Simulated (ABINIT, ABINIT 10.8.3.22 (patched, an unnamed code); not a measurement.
## BN (Qingsongite): bands and cutoff in G0W0 with ABINIT

Aim: raise bands and screening cutoff together for BN (Qingsongite) and follow gap and time.

Method: LDA and many-body steps on it, plane waves, in ABINIT 10.8.3.22 (patched build).

## Step 1: The structure

Symmetry: F-43m, No. 216, cubic system. The conventional cell has a = 3.615 Å, b = 3.615 Å, c = 3.615 Å, α = 90.00°, β = 90.00°, γ = 90.00°. Nearest to B lie 4 N at 1.57 Å. N has 4 B at 1.57 Å nearest. Farther neighbours and most contacts between anions are not listed.

The cell and positions come from the Crystallography Open Database and are kept as given unless a step says otherwise.

## Step 2: Empty states on the mesh, 6×6×6 mesh, 85 bands

This step: ABINIT 10.8.3.22 (patched build); DFT, LDA, plane waves, norm-conserving pseudopotentials.

The sums over transitions need many empty states on a uniform mesh; this step solves for them.

Input file run.abi:

```
acell 3*1.0 Angstrom
rprim 
  -0.000000000000 1.807500000000 1.807500000000
  1.807500000000 0.000000000000 1.807500000000
  1.807500000000 1.807500000000 -0.000000000000
ntypat 2
znucl 5 7
natom 2
typat 1 2
xred 
  0.000000000000 0.000000000000 0.000000000000
  0.250000000000 0.250000000000 0.250000000000
pp_dirpath "pseudos"
pseudos "B.upf, N.upf"
ecut 36
ngkpt 6 6 6
nshiftk 1
shiftk 0 0 0
kptopt 1
chksymbreak 0
iscf -2
irdden 1
istwfk *1
nband 85
nbdbuf 6
tolwfr 1e-09
nstep 60
prtvol 0
indata_prefix "in"
outdata_prefix "out"
tmpdata_prefix "tmp"
```

Launch:

```sh
> abinit run.abi > log
```

Numbers of over 12 decimals in the logs are rounded to 6 here.

Output:

```text
.Version 10.8.3.22 of ABINIT. v10.8.2 released Aug 2026.

 Symmetries : space group F-4 3 m (#216); Bravais cF (face-center cubic)
[... echo of the input left out ...]
== DATASET  1 ==================================================================
-   mpi_nproc: 1, omp_nthreads: -1 (-1 if OMP is not activated)

--- !DatasetInfo
iteration_state: {dtset: 1, }
dimensions: {natom: 2, nkpt: 16, mband: 85, nsppol: 1, nspinor: 1, nspden: 1, mpw: 869, }
cutoff_energies: {ecut:  36.0, pawecutdg:  -1.0, }
[...]
6.42322    6.42322    6.42322    6.57062    6.90154    6.90154    6.90154    7.35821
   7.35821    7.39067    7.39067    7.39067    7.41187    7.41187    7.41187    7.50867
   7.50867    7.50867    7.61745    7.61761    7.62209
 prteigrs : prtvol=0 or 1, do not print more k-points.

== END DATASET(S) ==============================================================
================================================================================

 -outvars: echo values of variables after computation  --------
            nband          85
             nkpt          16
          spgroup         216
 [... the other variables as echoed above ...]

 Calculation completed.
```

Run time: 24 s. Hardware: 1 MPI rank of Arm Neoverse V1, shared host; peak memory 0.07 GiB.

This step gave:

```
gap                                                           : 4.420 eV
k of the valence top                                          : 0, 0, 0
k of the conduction bottom                                    : 0.5, 0.5, 0
least direct gap                                              : 8.748 eV
k points computed                                             : 16
lowest point of the top converged band, above the valence top : 178.8490 eV
```

On this mesh the gap is 4.420 eV.

The density comes from a self-consistent run that is not shown.

## Step 3: Screening, 6×6×6 mesh, 13 bands, screening to 76.2 eV

The RPA dielectric matrix is built and inverted for each q.

This step: RPA screening on LDA, plane waves, norm-conserving pseudopotentials.

Changes to run.abi since step 2:

```diff
@@ -20,10 +20,11 @@
 chksymbreak 0
-iscf -2
-irdden 1
 istwfk *1
-nband 85
-nbdbuf 6
-tolwfr 1e-09
-nstep 60
-prtvol 0
+occopt 1
+irdwfk 1
+optdriver 3
+nband 13
+ecuteps 2.8
+inclvkb 2
+awtr 1
+symchi 1
 indata_prefix "in"
```

Launch:

```sh
> abinit run.abi > log
```

Output:

```text
.Version 10.8.3.22 of ABINIT. v10.8.2 released Aug 2026.

 Symmetries : space group F-4 3 m (#216); Bravais cF (face-center cubic)
[... echo of the input left out ...]
== DATASET  1 ==================================================================
-   mpi_nproc: 1, omp_nthreads: -1 (-1 if OMP is not activated)

--- !DatasetInfo
iteration_state: {dtset: 1, }
dimensions: {natom: 2, nkpt: 16, mband: 13, nsppol: 1, nspinor: 1, nspden: 1, mpw: 869, }
cutoff_energies: {ecut:  36.0, pawecutdg:  -1.0, }
electrons: {nelect:   8.00000000E+00, charge:   0.00000000E+00, occopt:   1.00000000E+00, tsmear:   1.00000000E-02, }

 SCREENING: Calculation of the susceptibility and dielectric matrices

 Based on a program developped by R.W. Godby, V. Olevano, G. Onida, and L. Reining.
 Incorporated in ABINIT by V. Olevano, G.-M. Rignanese, and M. Torrent.
.Using double precision arithmetic ; gwpc =  8

[... cell and pseudopotentials left out ...]
--------------------------------------------------------------------------------

 ==== K-mesh for the wavefunctions ====
 Number of points in the irreducible wedge :    16
[... list of points left out ...]
 Together with 24 symmetry operations and time-reversal symmetry
 yields   216 points in the full Brillouin Zone.

 ==== Q-mesh for the screening function ====
 Number of points in the irreducible wedge :    16
[... list of points left out ...]
 Together with 24 symmetry operations and time-reversal symmetry
 yields   216 points in the full Brillouin Zone.

 setmesh: FFT mesh size selected  =    15x   15x   15
          total number of points  =         3375

 vcoul_init : cutoff-mode = AUXILIARY_FUNCTION
 q-points for optical limit:   1
     1)      0.000010    0.000020    0.000030

- screening: taking advantage of time-reversal symmetry
- Maximum band index for partially occupied states nbvw = 4
- Remaining bands to be divided among processors   nbcw = 9
- Number of bands treated by each node ~9

 Number of electrons calculated from density =    8.0000; Expected =    8.0000
 average of density, n =  0.100376
 r_s =    1.3348
 omega_plasma =   30.5612 [eV]

 calculating chi0 at frequencies [eV] :
  1    0.000000E+00    0.000000E+00
  2    0.000000E+00    3.056116E+01

--------------------------------------------------------------------------------
  q-point number  1        q = ( 0.000000, 0.000000, 0.000000) [r.l.u.]
--------------------------------------------------------------------------------
[... chi0 elements left out ...]
 For q-point:  0.000010 0.000020 0.000030
  dielectric constant =   4.5934
  dielectric constant without local fields =   4.7559

  Average fulfillment of the sum rule on Im[epsilon] for q-point    1 :     25.34  [%]
[... wings left out ...]
  q-point number  2        q = ( 0.166667, 0.000000, 0.000000) [r.l.u.]
--------------------------------------------------------------------------------
[... chi0 elements left out ...]
  Average fulfillment of the sum rule on Im[epsilon] for q-point    2 :     75.21  [%]

 [... 14 further q-points ...]
```

It took 3.4 s on 1 MPI rank; peak memory 0.08 GiB.

Numbers from this step:

```
ε∞ with local fields, on this mesh, along the program's q direction : 4.593
the same without local fields                                       : 4.756
plasma frequency                                                    : 30.56 eV
plane waves in the screening matrix                                 : 15
```

Local fields lower ε∞ by 3 %. On a Γ-centred mesh this coarse the value itself is usually too large, while a short band sum pulls it down.

## Step 4: 13 bands, 76.2 eV

The self-energy is evaluated for the states that the input lists, and the levels follow from it, in one-shot runs by the linearised quasiparticle equation.

This step: G0W0 on LDA, plane waves, norm-conserving pseudopotentials.

Changes to run.abi since step 3:

```diff
@@ -23,8 +23,17 @@
 irdwfk 1
-optdriver 3
+optdriver 4
 nband 13
+gwcalctyp 0
+ecutsigx 36
+symsigma 1
+nkptgw 2
+kptgw 
+  0.0000000000 0.0000000000 0.0000000000
+  0.5000000000 0.5000000000 0.0000000000
+bdgw 
+  2 7
+  3 6
 ecuteps 2.8
-inclvkb 2
-awtr 1
-symchi 1
+irdscr 1
+ppmodel 1
 indata_prefix "in"
```

Launch:

```sh
> abinit run.abi > log
```

Output:

```text
.Version 10.8.3.22 of ABINIT. v10.8.2 released Aug 2026.

 Symmetries : space group F-4 3 m (#216); Bravais cF (face-center cubic)
[... echo of the input left out ...]
== DATASET  1 ==================================================================
-   mpi_nproc: 1, omp_nthreads: -1 (-1 if OMP is not activated)

--- !DatasetInfo
iteration_state: {dtset: 1, }
dimensions: {natom: 2, nkpt: 16, mband: 13, nsppol: 1, nspinor: 1, nspden: 1, mpw: 869, }
cutoff_energies: {ecut:  36.0, pawecutdg:  -1.0, }
electrons: {nelect:   8.00000000E+00, charge:   0.00000000E+00, occopt:   1.00000000E+00, tsmear:   1.00000000E-02, }

 SIGMA: Calculation of the GW corrections

 Based on a program developped by R.W. Godby, V. Olevano, G. Onida, and L. Reining.
 Incorporated in ABINIT by V. Olevano, G.-M. Rignanese, and M. Torrent.
.Using double precision arithmetic ; gwpc =  8

[... cell and pseudopotentials left out ...]
--------------------------------------------------------------------------------

 ==== K-mesh for the wavefunctions ====
 Number of points in the irreducible wedge :    16
[... list of points left out ...]
 Together with 24 symmetry operations and time-reversal symmetry
 yields   216 points in the full Brillouin Zone.

 ==== Q-mesh for screening function ====
 Number of points in the irreducible wedge :    16
[... list of points left out ...]
 Together with 24 symmetry operations and time-reversal symmetry
 yields   216 points in the full Brillouin Zone.

 vcoul_init : cutoff-mode = AUXILIARY_FUNCTION
 q-points for optical limit:   1
     1)      0.000010    0.000020    0.000030
 setmesh: FFT mesh size selected  =    25x   25x   25
          total number of points  =        15625

 Number of electrons calculated from density =    8.0000; Expected =    8.0000
 average of density, n =  0.100376
 r_s =    1.3348
 omega_plasma =   30.5612 [eV]

 === KS Band Gaps ===
  >>>> For spin  1
   Minimum direct gap =   8.7475 [eV], located at k-point      :   0.0000  0.0000  0.0000
   Fundamental gap    =   4.4200 [eV], Top of valence bands at :   0.0000  0.0000  0.0000
                                       Bottom of conduction at :   0.5000  0.5000  0.0000
 SIGMA fundamental parameters:
 PLASMON POLE MODEL  1
 number of plane-waves for SigmaX                  869
 number of plane-waves for SigmaC and W             15
 number of plane-waves for wavefunctions           869
 number of bands                                    13
 number of independent spin polarizations            1
 number of spinorial components                      1
 number of k-points in IBZ                          16
 number of q-points in IBZ                          16
 number of symmetry operations                      24
 number of k-points in BZ                          216
 number of q-points in BZ                          216
 number of frequencies for dSigma/dE                 9
 frequency step for dSigma/dE [eV]                0.25
 number of omega for Sigma on real axis              0
 max omega for Sigma on real axis  [eV]           0.00
 zcut for avoiding poles [eV]                     0.10

 EPSILON^-1 parameters (SCR file):
 dimension of the eps^-1 matrix on file             15
 dimension of the eps^-1 matrix used                15
 number of plane-waves for wavefunctions           869
 number of bands                                    13
 number of q-points in IBZ                          16
 number of frequencies                               2
 number of real frequencies                          1
 number of imag frequencies                          1

 matrix elements of self-energy operator (all in [eV])

 Perturbative Calculation

--- !SelfEnergy_ee
iteration_state: {dtset: 1, }
kpoint     : [   0.000,    0.000,    0.000, ]
spin       : 1
KS_gap     :    8.748
QP_gap     :   10.951
Delta_QP_KS:    2.203
data: !SigmaeeData |
     Band     E0 <VxcDFT>   SigX SigC(E0)      Z dSigC/dE  Sig(E)    E-E0       E
        2   8.006 -18.334 -22.055   3.738   0.838  -0.193 -18.320   0.014   8.020
        3   8.006 -18.334 -22.055   3.738   0.838  -0.193 -18.320   0.014   8.020
        4   8.006 -18.334 -22.055   3.738   0.838  -0.193 -18.320   0.014   8.020
        5  16.753 -13.840  -7.141  -4.094   0.851  -0.175 -11.623   2.217  18.971
        6  16.753 -13.840  -7.141  -4.094   0.851  -0.175 -11.623   2.217  18.971
        7  16.753 -13.840  -7.141  -4.094   0.851  -0.175 -11.623   2.217  18.971

--- !SelfEnergy_ee
iteration_state: {dtset: 1, }
kpoint     : [   0.500,    0.500,    0.000, ]
spin       : 1
KS_gap     :    9.351
QP_gap     :   11.439
Delta_QP_KS:    2.089
data: !SigmaeeData |
     Band     E0 <VxcDFT>   SigX SigC(E0)      Z dSigC/dE  Sig(E)    E-E0       E
        3   3.075 -16.416 -21.623   4.510   0.822  -0.217 -16.988  -0.572   2.503
        4   3.075 -16.416 -21.623   4.510   0.822  -0.217 -16.988  -0.572   2.503
        5  12.426 -12.866  -7.423  -3.682   0.861  -0.161 -11.349   1.517  13.943
        6  17.261 -12.887  -6.730  -4.058   0.858  -0.165 -11.086   1.801  19.062

== END DATASET(S) ==============================================================
================================================================================

 -outvars: echo values of variables after computation  --------
           etotal      0.0000000000E+00
            nband          13
             nkpt          16
          spgroup         216
 [... the other variables as echoed above ...]

 Calculation completed.
```

Elapsed: 1.8 s, on 1 MPI rank; peak memory 0.09 GiB.

Numbers from this step:

```
G0W0 gap on the points computed              : 5.923 eV
starting gap on the mesh                     : 4.420 eV
k of the valence top                         : 0, 0, 0
k of the conduction bottom                   : 0.5, 0.5, 0
Z at the valence top                         : 0.838
Z at the conduction bottom                   : 0.861
least direct G0W0 gap on the computed points : 10.95 eV
```

The gap on the mesh goes from 4.42 eV to 5.92 eV, a correction of +1.50 eV.

## Step 5: Screening, 6×6×6 mesh, 34 bands, screening to 141.5 eV

This step: RPA screening on LDA, plane waves, norm-conserving pseudopotentials.

Changes to run.abi since step 4:

```diff
@@ -23,17 +23,8 @@
 irdwfk 1
-optdriver 4
-nband 13
-gwcalctyp 0
-ecutsigx 36
-symsigma 1
-nkptgw 2
-kptgw 
-  0.0000000000 0.0000000000 0.0000000000
-  0.5000000000 0.5000000000 0.0000000000
-bdgw 
-  2 7
-  3 6
-ecuteps 2.8
-irdscr 1
-ppmodel 1
+optdriver 3
+nband 34
+ecuteps 5.2
+inclvkb 2
+awtr 1
+symchi 1
 indata_prefix "in"
```

Launch:

```sh
> abinit run.abi > log
```

Output:

```text
.Version 10.8.3.22 of ABINIT. v10.8.2 released Aug 2026.

 Symmetries : space group F-4 3 m (#216); Bravais cF (face-center cubic)
[... echo of the input left out ...]
== DATASET  1 ==================================================================
-   mpi_nproc: 1, omp_nthreads: -1 (-1 if OMP is not activated)

--- !DatasetInfo
iteration_state: {dtset: 1, }
dimensions: {natom: 2, nkpt: 16, mband: 34, nsppol: 1, nspinor: 1, nspden: 1, mpw: 869, }
cutoff_energies: {ecut:  36.0, pawecutdg:  -1.0, }
electrons: {nelect:   8.00000000E+00, charge:   0.00000000E+00, occopt:   1.00000000E+00, tsmear:   1.00000000E-02, }

 SCREENING: Calculation of the susceptibility and dielectric matrices

 Based on a program developped by R.W. Godby, V. Olevano, G. Onida, and L. Reining.
 Incorporated in ABINIT by V. Olevano, G.-M. Rignanese, and M. Torrent.
.Using double precision arithmetic ; gwpc =  8

[... cell and pseudopotentials left out ...]
--------------------------------------------------------------------------------

 ==== K-mesh for the wavefunctions ====
 Number of points in the irreducible wedge :    16
[... list of points left out ...]
 Together with 24 symmetry operations and time-reversal symmetry
 yields   216 points in the full Brillouin Zone.

 ==== Q-mesh for the screening function ====
 Number of points in the irreducible wedge :    16
[... list of points left out ...]
 Together with 24 symmetry operations and time-reversal symmetry
 yields   216 points in the full Brillouin Zone.

 setmesh: FFT mesh size selected  =    18x   18x   18
          total number of points  =         5832

 vcoul_init : cutoff-mode = AUXILIARY_FUNCTION
 q-points for optical limit:   1
     1)      0.000010    0.000020    0.000030

- screening: taking advantage of time-reversal symmetry
- Maximum band index for partially occupied states nbvw = 4
- Remaining bands to be divided among processors   nbcw = 30
- Number of bands treated by each node ~30

 Number of electrons calculated from density =    8.0000; Expected =    8.0000
 average of density, n =  0.100376
 r_s =    1.3348
 omega_plasma =   30.5612 [eV]

 calculating chi0 at frequencies [eV] :
  1    0.000000E+00    0.000000E+00
  2    0.000000E+00    3.056116E+01

--------------------------------------------------------------------------------
  q-point number  1        q = ( 0.000000, 0.000000, 0.000000) [r.l.u.]
--------------------------------------------------------------------------------
[... chi0 elements left out ...]
 For q-point:  0.000010 0.000020 0.000030
  dielectric constant =   4.4430
  dielectric constant without local fields =   4.7882

  Average fulfillment of the sum rule on Im[epsilon] for q-point    1 :     69.95  [%]
[... wings left out ...]
  q-point number  2        q = ( 0.166667, 0.000000, 0.000000) [r.l.u.]
--------------------------------------------------------------------------------
[... chi0 elements left out ...]
  Average fulfillment of the sum rule on Im[epsilon] for q-point    2 :     90.67  [%]

 [... 14 further q-points ...]
```

The job ended after 14 s (1 MPI rank; peak memory 0.11 GiB).

This step gave:

| Property | Result |
| --- | --- |
| ε∞ with local fields, on this mesh, along the program's q direction | 4.443 |
| the same without local fields | 4.788 |
| plasma frequency | 30.56 eV |
| plane waves in the screening matrix | 59 |

(Continued in part 2 of 2.)

[Paths, hosts, dates, memory and timing lines, banners, echoed tables and standing remarks are left out of the program output.]

[Logs are printed without paths, hosts, clocks, repeated set-up lines and the standing remarks that a program may print on its own settings, such as how far it seeks lower states.]

[Runs of the session that timed out or met a known fault of the program may be left out.]

[Hosts, paths, dates, database ids (printed as entryN), source tags and the programs' standing remarks are cut or masked in the printed files.]

[G0W0 gaps are taken among the corrected bands and points alone; a level outside them can change the order at an edge.]

[Where the unnamed code stands beside ABINIT at settings called matched, ABINIT's density can come from a denser mesh and the files from another edition; pairs whose starting gaps differed by over 0.03 eV were left out, so agreement reads better than it is.]
